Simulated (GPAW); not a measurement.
# V K-edge XANES of VS2 (P-3m1), part 2 of 3

What does one-electron theory with a core hole give for the V K edge of VS2 (P-3m1)?

GPAW 26.7.0; X-ray absorption from dipole matrix elements to empty bands, plane-wave PAW LDA.

So far. Step 2 (The field without a hole): The mesh shows no gap, so the system is treated as a metal and the core electron is put at the Fermi level (neutral cell).

## 4. Spectrum with XCH, V atom 1

The holes are 6.5 Å apart. In GPAW the data set carries the hole's charge, so charge=0 means a charged cell and charge=-1 a neutral one. The excited electron is kept in the cell, where it fills the lowest empty states and screens the hole. After the field has converged, empty bands are computed with the density fixed and the dipole matrix elements are summed.

The absorber has 6 S at 2.36 Å (octahedral, site symmetry -3m).

xas.py reads:

```python
import numpy as np
from ase import Atoms
from ase.parallel import parprint, paropen
from gpaw import GPAW, PW, FermiDirac, Mixer, MixerDif, setup_paths
from gpaw.test import gen
setup_paths.insert(0, '.')
gen('V', name='fch1s', xcname='LDA', corehole=(1, 0, 1), write_xml=True)
from gpaw.mpi import world
world.barrier()

atoms = Atoms('V4S8',
    cell=[[3.26966523, 5.6632263, 0],
     [6.53933045, 0, 0],
     [-3.26966523, 0, -5.93307177]],
    scaled_positions=[[0, 0, 0],
     [0.5, 0, 0],
     [0.5, 0.5, 0],
     [0, 0.5, 0],
     [0.33333333, 0.713645, 0.76062333],
     [0.83333333, 0.713645, 0.76062333],
     [0.83333333, 0.213645, 0.76062333],
     [0.33333333, 0.213645, 0.76062333],
     [0.16666667, 0.786355, 0.23937667],
     [0.66666667, 0.786355, 0.23937667],
     [0.66666667, 0.286355, 0.23937667],
     [0.16666667, 0.286355, 0.23937667]],
    magmoms=[2.0, 2.0, -2.0, -2.0, 0.0, 0.0, 0.0, 0.0, 0.0, 0.0, 0.0, 0.0],
    pbc=True)
atoms.calc = calc = GPAW(legacy_gpaw=True, mode=PW(430), xc='LDA', setups={0: 'fch1s'},
    kpts={'size': (3, 3, 3), 'gamma': True}, occupations=FermiDirac(0.1),
    charge=-1, mixer=MixerDif(0.05, 8, 50), maxiter=150,
    convergence={'density': 0.0001}, txt='scf.txt')
energy = atoms.get_potential_energy() + calc.get_reference_energy()
ef = calc.get_fermi_level()
out = dict(energy=energy, fermi=ef, forces=atoms.get_forces().tolist(), magmoms=atoms.get_magnetic_moments().tolist())
parprint(f'all-electron energy {energy:.4f} eV, Fermi level {ef:.4f} eV')
ev = np.array([[calc.get_eigenvalues(k, s) for k in range(len(calc.get_ibz_k_points()))] for s in range(calc.get_number_of_spins())])
out['homo'], out['lumo'], out['counts'] = ev[ev < ef].max(), ev[ev > ef].min(), sorted(set((ev < ef).sum((0, 2)).tolist()))
out['filled'] = (ev[:, 0] < ef).sum(1).tolist()

from ase.units import Ha
from gpaw.xas import dipole_matrix_elements
nb = int(calc.get_number_of_electrons() / 2) + 153
top, nb = nb, nb + 8 + nb // 12
nscf = calc.fixed_density(kpts={'size': (4, 4, 4), 'gamma': True}, nbands=nb,
    convergence={'bands': top, 'eigenstates': 1e-5}, maxiter=60, txt='nscf.txt')
cell = atoms.cell.array
ops = [cell.T @ U.T @ np.linalg.inv(cell.T) for U in nscf.wfs.kd.symmetry.op_scc]
E = np.arange(-6, 34, 0.1)
fwhm = np.interp(E, [4, 25], [1.01, 3.5])
Y, X, zero, highest = 0, 0, 1e9, 1e9
for spin in range(nscf.get_number_of_spins()):
    wfs = nscf.wfs
    A = dipole_matrix_elements(wfs.setups[0])
    eps = np.zeros((wfs.kd.nibzkpts, nb))
    d = np.zeros((3, A.shape[1], wfs.kd.nibzkpts, nb), complex)
    for kpt in wfs.kpt_u:
        if kpt.s == spin and 0 in kpt.P_ani:
            eps[kpt.k] = kpt.eps_n * Ha
            d[:, :, kpt.k] = (kpt.weight * wfs.nspins / 2) ** 0.5 * np.inner(A, kpt.P_ani[0])
    world.sum(eps)
    world.sum(d)
    T = np.einsum('amkn,bmkn->abkn', d, d.conj()).real
    T = sum(np.einsum('ai,ijkn,bj->abkn', R, T, R) for R in ops) / len(ops)
    empty = eps > ef
    zero, highest = min(zero, eps[empty].min()), min(highest, eps[:, top - 1].min())
    lines = [(eps, T, empty)] if spin == 0 else lines + [(eps, T, empty)]
for eps, T, empty in lines:
    f = np.einsum('aakn->akn', T).reshape(3, -1)
    x = eps.ravel() - zero
    w = np.interp(x, E, fwhm) / 2.35482
    g = np.exp(-0.5 * ((E[:, None] - x) / w) ** 2) / (w * (2 * np.pi) ** 0.5)
    Y = Y + (f * empty.ravel()) @ g.T
    X = X + (f * ~empty.ravel()) @ g.T
out.update(E=E.round(2).tolist(), xas=Y.tolist(), xes=X.tolist(), zero=zero, valid=highest - zero, nk=len(eps), nb=nb)
for i in range(0, len(E), 10):
    parprint(f'{E[i]:7.2f}', *(f'{v:10.3e}' for v in Y[:, i]))
import json
with paropen('out.json', 'w') as f:
    json.dump(out, f)
```

Run with:

```
$ OMP_NUM_THREADS=1 mpirun -n 4 gpaw python xas.py
```

Numbers of over 12 decimals in the logs are rounded to 6 here.

The program printed:

```text
Input parameters:
  charge: -1
  convergence: {density: 0.0001}
  kpts: {gamma: True,
         size: (3, 3, 3)}
  maxiter: 150
  mixer: {backend: pulay,
          beta: 0.05,
          method: difference,
          nmaxold: 8,
          weight: 50}
  mode: {ecut: 430.0,
         name: pw}
  occupations: {fixmagmom: False,
                name: fermi-dirac,
                width: 0.1}
  setups: {0: fch1s}

Initialize ...

[... PAW data sets ...]

Reference energy: -184183.735809  # eV

Spin-polarized calculation.
Initial magnetic moment: 0.000000

[... convergence settings ...]
Symmetries present (total): 2
  [... symmetry matrices ...]

27 k-points: 3 x 3 x 3 Monkhorst-Pack grid
14 k-points in the irreducible part of the Brillouin zone
       k-points in crystal coordinates                weights
   0:     0.00000000    0.00000000    0.00000000          1/27
   1:     0.00000000    0.00000000    0.33333333          2/27
   2:     0.00000000    0.33333333   -0.33333333          2/27
   3:     0.00000000    0.33333333    0.00000000          2/27
   4:     0.00000000    0.33333333    0.33333333          2/27
   5:     0.33333333   -0.33333333   -0.33333333          2/27
   6:     0.33333333   -0.33333333    0.00000000          2/27
   7:     0.33333333   -0.33333333    0.33333333          2/27
   8:     0.33333333    0.00000000   -0.33333333          2/27
   9:     0.33333333    0.00000000    0.00000000          2/27
          ...
  13:     0.33333333    0.33333333    0.33333333          2/27

Wave functions: Plane wave expansion
  Cutoff energy: 430.000 eV
  Number of coefficients (min, max): 4435, 4478
  Pulay-stress correction: 0.000000 eV/Ang^3 (de/decut=0.000000)
  Using FFTW library
  Wavefunction extrapolation:
    Improved wavefunction reuse through dual PAW basis

Occupation numbers: Fermi-Dirac:
  width: 0.1000  # eV

Eigensolver
   Davidson(niter=2)

Densities:
  Coarse grid: 32*32*35 grid
  Fine grid: 64*64*70 grid
  Total Charge: 0.000000

Density mixing:
  Method: difference
  Backend: pulay
  Linear mixing parameter: 0.05
  old densities: 8
  Width of damping distribution: 1.1
  Damping of long wavelength oscillations: 50

[... Hamiltonian set-up ...]
Number of atoms: 12
Number of atomic orbitals: 84
Number of bands in calculation: 65
Number of valence electrons: 101
Bands to converge: occupied

... initialized

Initializing position-dependent things.

Density initialized from atomic densities
Creating initial wave functions:
  65 bands from LCAO basis set

             V       V
       V       V S       S
            S       S

              S       S
        S       S

Atomic positions and initial magnetic moments

Positions:
   0 V      0.000000    0.000000    0.000000    ( 0.0000,  0.0000,  2.0000)
   1 V      1.634833    2.831613    0.000000    ( 0.0000,  0.0000,  2.0000)
   2 V      4.904498    2.831613    0.000000    ( 0.0000,  0.0000, -2.0000)
   3 V      3.269665    0.000000    0.000000    ( 0.0000,  0.0000, -2.0000)
   4 S      3.269665    1.887742   -4.512833    ( 0.0000,  0.0000,  0.0000)
   5 S      4.904498    4.719355   -4.512833    ( 0.0000,  0.0000,  0.0000)
   6 S      1.634833    4.719355   -4.512833    ( 0.0000,  0.0000,  0.0000)
   7 S     -0.000000    1.887742   -4.512833    ( 0.0000,  0.0000,  0.0000)
   8 S      4.904498    0.943871   -1.420239    ( 0.0000,  0.0000,  0.0000)
   9 S      6.539330    3.775484   -1.420239    ( 0.0000,  0.0000,  0.0000)
  10 S      3.269665    3.775484   -1.420239    ( 0.0000,  0.0000,  0.0000)
  11 S      1.634833    0.943871   -1.420239    ( 0.0000,  0.0000,  0.0000)

Unit cell:
           periodic     x           y           z      points  spacing
  1. axis:    yes    3.269665    5.663226    0.000000    32     0.1770
  2. axis:    yes    6.539330    0.000000    0.000000    32     0.1597
[...]
iter:  45  -122.676639c  -6.64  -5.44c   +0.0456
iter:  46  -122.676640c  -7.58c -5.44c   +0.0460

Converged after 46 iterations.

Dipole moment: (-0.000000, 0.000000, -0.000000) |e|*Ang

Total magnetic moment: (0.000000, 0.000000, 0.045957)
Local magnetic moments:
   0 V  ( 0.000000,  0.000000,  0.039848)
   1 V  ( 0.000000,  0.000000,  0.003153)
   2 V  ( 0.000000,  0.000000, -0.002967)
   3 V  ( 0.000000,  0.000000, -0.002371)
   4 S  ( 0.000000,  0.000000,  0.000597)
   5 S  ( 0.000000,  0.000000,  0.000541)
   6 S  ( 0.000000,  0.000000,  0.000748)
   7 S  ( 0.000000,  0.000000,  0.000183)
   8 S  ( 0.000000,  0.000000,  0.000748)
   9 S  ( 0.000000,  0.000000,  0.000183)
  10 S  ( 0.000000,  0.000000,  0.000597)
  11 S  ( 0.000000,  0.000000,  0.000541)

Energy contributions relative to reference atoms: (reference = -184183.735809)

Kinetic:        +26.335471
Potential:      -39.625218
External:        +0.000000
XC:            -109.793814
Entropy (-ST):   -0.350393
Local:           +0.582118
SIC:             +0.000000
--------------------------
Free energy:   -122.851836
Extrapolated:  -122.676640

Spin contamination: 1.011285 electrons
Showing only first 2 kpts
                      Up                     Down
 Kpt  Band  Eigenvalues  Occupancy  Eigenvalues  Occupancy
  0    48      5.10967    0.99678      5.11864    0.99648
  0    49      5.35520    0.96373      5.36053    0.96182
  0    50      5.36933    0.95845      5.37394    0.95658
  0    51      5.66495    0.54543      5.67188    0.52820

  1    48      5.07747    0.99766      5.08597    0.99746
  1    49      5.35886    0.96243      5.36378    0.96061
  1    50      5.36578    0.95984      5.36963    0.95833
  1    51      5.84208    0.16951      5.84136    0.17053

Fermi level: 5.68318

No gap
No difference between direct/indirect transitions

Forces in eV/Ang:
  0 V     0.00000    0.00000    0.00000
  1 V     0.00000    0.00000    0.00000
  2 V     0.00000    0.00000    0.00000
  3 V     0.00000    0.00000    0.00000
  4 S    -0.00001   -0.19270   -0.36999
  5 S     0.16913    0.10013   -0.37612
  6 S    -0.16910    0.10012   -0.37619
  7 S     0.00004   -0.00044   -0.20168
  8 S     0.16910   -0.10012    0.37619
  9 S    -0.00004    0.00044    0.20168
 10 S     0.00001    0.19270    0.36999
 11 S    -0.16913   -0.10013    0.37612
Scalar-relativistic atomic LDA calculation for V (Vanadium, Z=23)
Core hole in 1s state (1s occupation: 1.0)
600 radial gridpoints.
|------------------------------------------------|
|------------------------------------------------|
[... the atom generator's iteration count ...]

Energy contributions:
-------------------------
Kinetic:     +750.608739
XC:           -36.844539
Potential:  -1459.196966
-------------------------
Total:       -745.432766

state      eigenvalue         ekin         rmax
-----------------------------------------------
1s^1.0 :  -206.473911   263.557363        0.043
2s^2.0 :   -24.503819    48.632019        0.249
2p^6.0 :   -21.271079    48.400814        0.199
3s^2.0 :    -3.276604    10.610277        0.785
3p^6.0 :    -2.317330     9.448682        0.792
3d^3.0 :    -0.719610     6.168524        0.788
4s^2.0 :    -0.480533     1.482120        2.397
4p^0.0 :    -0.308007     1.047701        2.838
-----------------------------------------------
(units: Bohr and Hartree)

Generating PAW setup
Kinetic energy of the core from tauc = 654.938161
Cutoffs:
rc(s)=2.370
rc(p)=2.420
rc(d)=2.210
rc(vbar)=2.310
rc(comp)=2.240
rc(nct)=2.420

Kinetic energy of the core states: 651.226283
Charge: 1.0
Core electrons: 9.0
Valence electrons: 13.0
Pseudo-core charge: 0.000000
Shape function alpha=1.993
Pseudo-electron charge 3.988758
state    eigenvalue         norm
--------------------------------
3s(2) :    -3.276604     0.174624
4s(2) :    -0.480533     1.042241
3p(6) :    -2.317330     0.114792
4p(0) :    -0.308007     0.997174
3d(3) :    -0.719610     0.288758
*d    :     0.280390
--------------------------------

Diagonalizing with gridspacing h=0.050

state   all-electron     PAW
-------------------------------
3s:      -3.276604    -3.276952
3p:      -2.317330    -2.318136
3d:      -0.719610    -0.720213
*f:                   -0.024991
-------------------------------
all-electron energy -184306.4124 eV, Fermi level 5.6832 eV
  -6.00  4.151e-51  2.055e-51  4.095e-53
  -5.00  4.485e-38  2.306e-38  4.624e-40
  -4.00  2.142e-27  1.149e-27  2.359e-29
  -3.00  4.579e-19  2.590e-19  5.549e-21
  -2.00  4.534e-13  2.782e-13  6.378e-15
  -1.00  2.350e-09  1.676e-09  4.667e-11
  -0.00  1.291e-07  1.180e-07  6.113e-09
[...]
31.00  9.684e-07  9.681e-07  1.017e-06
  32.00  9.705e-07  9.683e-07  9.624e-07
  33.00  9.720e-07  9.705e-07  8.598e-07
```

Run time: 7.7 min. Hardware: 4 MPI ranks of Intel Xeon Platinum 8559C (Emerald Rapids), shared host; peak memory 0.88 GiB; 31 min of CPU time.

The V K spectrum, V atom 1, excited-electron core hole (neutral cell) (energy from the lowest empty level; intensity scaled to a mean of 1 over the first 20 eV; polarised curves are means over the symmetry-equivalent atoms):

```csv
E (eV),isotropic,ε ⊥ c,ε ∥ c
-2.00,0.00,0.00,0.00
-1.25,0.00,0.00,0.00
-0.50,0.03,0.04,0.00
0.25,0.22,0.32,0.02
1.00,0.37,0.53,0.04
1.75,0.13,0.15,0.08
2.50,0.11,0.11,0.11
3.25,0.07,0.09,0.03
4.00,0.01,0.02,0.00
4.75,0.03,0.04,0.01
5.50,0.21,0.27,0.08
6.25,0.63,0.73,0.44
7.00,1.25,1.28,1.19
7.75,1.65,1.51,1.92
8.50,1.95,1.89,2.08
9.25,2.21,2.42,1.80
10.00,2.27,2.57,1.69
10.75,1.98,2.21,1.52
11.50,1.44,1.54,1.26
12.25,1.07,0.98,1.26
13.00,0.98,0.78,1.38
13.75,1.04,0.84,1.44
14.50,1.10,0.96,1.40
15.25,1.06,0.98,1.24
16.00,0.98,0.95,1.06
16.75,0.99,0.99,1.00
17.50,1.10,1.11,1.08
18.25,1.23,1.22,1.24
19.00,1.34,1.32,1.39
19.75,1.49,1.49,1.49
20.50,1.68,1.73,1.57
21.25,1.82,1.91,1.63
22.00,1.84,1.94,1.65
22.75,1.77,1.83,1.65
23.50,1.66,1.67,1.63
24.25,1.54,1.52,1.58
25.00,1.44,1.40,1.52
25.75,1.38,1.33,1.46
26.50,1.36,1.32,1.44
27.25,1.39,1.36,1.44
28.00,1.43,1.42,1.45
28.75,1.46,1.45,1.46
29.50,1.48,1.47,1.50
30.25,1.50,1.48,1.54
31.00,1.50,1.48,1.55
31.75,1.48,1.48,1.50
```

Main maxima below 30 eV (height): 0.8 eV (0.39), 9.8 eV (2.28), 14.6 eV (1.11) and 21.8 eV (1.85). A K edge sees empty p states. The first eV above the zero hold little dipole weight, as the lowest empty bands are of d character; the main edge, of 4p character, rises through 0.6 near 6 eV above the zero.

The total-energy difference is 5446.82 eV. The tabulated edge of the element is 5465 eV. The functional leaves an error in such absolute values: in the free atom LDA prices this hole 14.0 eV below PBE (computed apart), and PBE is itself good to a few eV.

## 5. Reference energy of the cell

The cell and mesh change for the next run, so it gets a reference energy of its own.

scf.py reads:

```python
import numpy as np
from ase import Atoms
from ase.parallel import parprint, paropen
from gpaw import GPAW, PW, FermiDirac, Mixer, MixerDif, setup_paths
from gpaw.test import gen
setup_paths.insert(0, '.')
gen('V', name='nch1s', xcname='LDA', corehole=(1, 0, 0), write_xml=True)
from gpaw.mpi import world
world.barrier()

atoms = Atoms('V2S4',
    cell=[[1.63483261, 2.83161315, 0],
     [-4.90449784, 2.83161315, 0],
     [3.26966523, 0, 5.93307177]],
    scaled_positions=[[0, 0, 0],
     [0.5, 0.5, 0],
     [0.38031167, 0.286355, 0.23937667],
     [0.88031167, 0.786355, 0.23937667],
     [0.11968834, 0.213645, 0.76062333],
     [0.61968833, 0.713645, 0.76062333]],
    magmoms=[2.0, -2.0, 0.0, 0.0, 0.0, 0.0],
    pbc=True)
atoms.calc = calc = GPAW(legacy_gpaw=True, mode=PW(430), xc='LDA', setups={0: 'nch1s'},
    kpts={'size': (5, 3, 5), 'gamma': True}, occupations=FermiDirac(0.1),
    charge=0, mixer=MixerDif(0.05, 8, 50), maxiter=150,
    convergence={'density': 0.0001}, txt='scf.txt')
energy = atoms.get_potential_energy() + calc.get_reference_energy()
ef = calc.get_fermi_level()
out = dict(energy=energy, fermi=ef, forces=atoms.get_forces().tolist(), magmoms=atoms.get_magnetic_moments().tolist())
parprint(f'all-electron energy {energy:.4f} eV, Fermi level {ef:.4f} eV')
ev = np.array([[calc.get_eigenvalues(k, s) for k in range(len(calc.get_ibz_k_points()))] for s in range(calc.get_number_of_spins())])
out['homo'], out['lumo'], out['counts'] = ev[ev < ef].max(), ev[ev > ef].min(), sorted(set((ev < ef).sum((0, 2)).tolist()))
out['filled'] = (ev[:, 0] < ef).sum(1).tolist()
import json
with paropen('out.json', 'w') as f:
    json.dump(out, f)
```

Run with:

```
$ OMP_NUM_THREADS=1 mpirun -n 4 gpaw python scf.py
```

The program printed:

```text
Input parameters:
  convergence: {density: 0.0001}
  kpts: {gamma: True,
         size: (5, 3, 5)}
  maxiter: 150
  mixer: {backend: pulay,
          beta: 0.05,
          method: difference,
          nmaxold: 8,
          weight: 50}
  mode: {ecut: 430.0,
         name: pw}
  occupations: {fixmagmom: False,
                name: fermi-dirac,
                width: 0.1}
  setups: {0: nch1s}

Initialize ...

[...]
4s(2) :    -0.178072     1.003464
3p(6) :    -1.615533     0.171625
4p(0) :    -0.056085     0.989693
3d(3) :    -0.197746     0.439587
*d    :     0.802254
--------------------------------

Diagonalizing with gridspacing h=0.050

state   all-electron     PAW
-------------------------------
3s:      -2.565793    -2.566150
3p:      -1.615533    -1.616425
3d:      -0.197746    -0.198316
*f:                    0.067119
-------------------------------
all-electron energy -94876.6184 eV, Fermi level 5.7806 eV
[key lines of the parts left out:]
Converged after 22 iterations.
Dipole moment: (0.000000, 0.000000, 0.000000) |e|*Ang
Free energy:    -43.160166
Fermi level: 5.78059
```

The job ended after 41 s (4 MPI ranks; peak memory 0.29 GiB).

(Part 2 of 3 ends here.)

[Banner, clock and machine lines of the logs are left out without a mark of their own.]

[Logs are printed without paths, hosts, clocks, repeated set-up lines and the standing remarks that a program may print on its own settings, such as how far it seeks lower states.]

[Hosts, paths, dates, database ids (printed as entryN), source tags and the programs' standing remarks are cut or masked in the printed files.]

[Lists of maxima count a maximum above −3 eV only where it reaches 4 % of the highest in the window and stands out from its surroundings by 2 % of it (1.5 % where it reaches 55 %); shoulders and weaker maxima are passed over, and of the rest the first, up to two pre-edge ones and the few strongest are named.]
